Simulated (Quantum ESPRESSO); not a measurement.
Entries from a set of simulations; values are calculated unless marked as measured.

**Core-hole calculation of the O K edge in ZnGeO3 (R-3)**

The structure is trigonal, space group R-3 (No. 148). The conventional cell has a = 5.045 Å, b = 5.045 Å, c = 14.083 Å, α = 90.00°, β = 90.00°, γ = 120.00°. Ge has 6 O at 1.90 to 1.96 Å nearest. Nearest to Zn lie 6 O at 2.02 to 2.34 Å. Nearest to O lie 2 Ge at 1.90 to 1.96 Å and 2 Zn at 2.02 to 2.34 Å. Farther neighbours and most contacts between anions are not listed.

| Quantity | Value |
| --- | --- |
| method | X-ray absorption near-edge structure, plane-wave PAW PBEsol, one-electron final states by a Lanczos continued fraction (and 3 further levels or steps) |
| program | Quantum ESPRESSO 7.5 |
| settings of one run | absorber element O, edge K, core hole FCH, operator dipole, 6×6×6 k-mesh, broadening Lorentzian half width 0.4 eV, core width tabulated 0.1559 eV, cutoff 50 Ry, hole distance 5.045 Å |
| notes | The holes are only 5.0 Å apart, so the shape is probably not converged with cell size; no larger cell was run here. The structure is a computed Materials Project entry and may be a hypothetical form. |
| absorber and edge | O K, atom 5 of the ground-state input (counted from 1) |
| surroundings | 1 Ge at 1.90 Å, 1 Ge at 1.96 Å, 1 Zn at 2.02 Å and 1 Zn at 2.34 Å (4-fold, site symmetry 1) |
| highest intensity below 16 eV | 9.2 eV above the zero, height 2.67 |
| photon energy of the zero, with the added terms | 526.9 eV (raw 535.8 eV; PBEsol puts this hole about 2 eV below PBE, itself good to a few eV) |

The O K edge of atom 5, with 1 Ge at 1.90 Å, 1 Ge at 1.96 Å, 1 Zn at 2.02 Å and 1 Zn at 2.34 Å (4-fold, site symmetry 1), has its highest intensity of the first 16 eV at 9.2 eV above the zero, near 536 eV in photon energy (PBEsol puts this hole about 2 eV below PBE, itself good to a few eV), 2.7 times the mean level of the first 20 eV (Lorentzian half width 0.4 eV). With each curve scaled to its own mean, the area from −2 to 6 eV with the hole is 6.2 against 4.9, and the centre of weight from −1 to 20 eV moves by -0.8 eV: the hole pulls the absorber's empty states down.

Measured cost of this study's runs, whether or not they are used above (PBEsol, ZnGeO3, 10 atoms), on shared hosts:

| program | run | k-mesh | cutoff | core hole | hardware | wall time |
| --- | --- | --- | --- | --- | --- | --- |
| Quantum ESPRESSO's pw.x | SCF | 7×7×7 | 50 Ry | – | 4 MPI ranks of Intel Xeon Platinum 8488C (Sapphire Rapids) | 3.4 min |
| Quantum ESPRESSO's xspectra.x | absorption spectrum | 6×6×6 | 50 Ry | – | 4 MPI ranks of Intel Xeon Platinum 8488C (Sapphire Rapids) | 3.7 min |
| Quantum ESPRESSO's xspectra.x | a stored spectrum broadened anew | 6×6×6 | 50 Ry | – | 1 thread of Intel Xeon Platinum 8488C (Sapphire Rapids) | 9.4 s |
| Quantum ESPRESSO's pw.x | SCF | 5×5×5 | 50 Ry | – | 4 MPI ranks of Intel Xeon Platinum 8488C (Sapphire Rapids) | 36 s |
| Quantum ESPRESSO's ld1.x | pseudopotential | – | – | FCH | 1 thread of Intel Xeon Platinum 8488C (Sapphire Rapids) | 0.77 s |
| Quantum ESPRESSO's pw.x | SCF | 5×5×5 | 50 Ry | FCH | 4 MPI ranks of Intel Xeon Platinum 8488C (Sapphire Rapids) | 90 s |
| Quantum ESPRESSO's xspectra.x | absorption spectrum | 6×6×6 | 50 Ry | FCH | 4 MPI ranks of Intel Xeon Platinum 8488C (Sapphire Rapids) | 3.4 min |
| Quantum ESPRESSO's xspectra.x | a stored spectrum broadened anew | 6×6×6 | 50 Ry | FCH | 1 thread of Intel Xeon Platinum 8488C (Sapphire Rapids) | 8.8 s |
| Quantum ESPRESSO's xspectra.x | absorption spectrum (altered settings) | 1×1×1 | 50 Ry | FCH | 4 MPI ranks of Intel Xeon Platinum 8488C (Sapphire Rapids) | 8.8 s |
| Quantum ESPRESSO's xspectra.x | absorption spectrum (altered settings) | 3×3×3 | 50 Ry | FCH | 4 MPI ranks of Intel Xeon Platinum 8488C (Sapphire Rapids) | 35 s |
| Quantum ESPRESSO's pw.x | SCF | 5×5×5 | 50 Ry | XCH | 4 MPI ranks of Intel Xeon Platinum 8488C (Sapphire Rapids) | 67 s |
| Quantum ESPRESSO's pw.x | SCF | 5×5×5 | 75 Ry | – | 4 MPI ranks of Intel Xeon Platinum 8488C (Sapphire Rapids) | 63 s |
| Quantum ESPRESSO's pw.x | SCF | 5×5×5 | 75 Ry | FCH | 4 MPI ranks of Intel Xeon Platinum 8488C (Sapphire Rapids) | 2.5 min |
| Quantum ESPRESSO's xspectra.x | absorption spectrum | 6×6×6 | 75 Ry | FCH | 4 MPI ranks of Intel Xeon Platinum 8488C (Sapphire Rapids) | 6.9 min |

Each time is that of one step. Some steps read the files of earlier runs, which need not all be listed here.

[Hosts, paths, dates, database ids (printed as entryN), source tags and the programs' standing remarks are cut or masked in the printed files.]

[Lists of maxima count a maximum above −3 eV only where it reaches 4 % of the highest in the window and stands out from its surroundings by 2 % of it (1.5 % where it reaches 55 %); shoulders and weaker maxima are passed over, and of the rest the first, up to two pre-edge ones and the few strongest are named.]
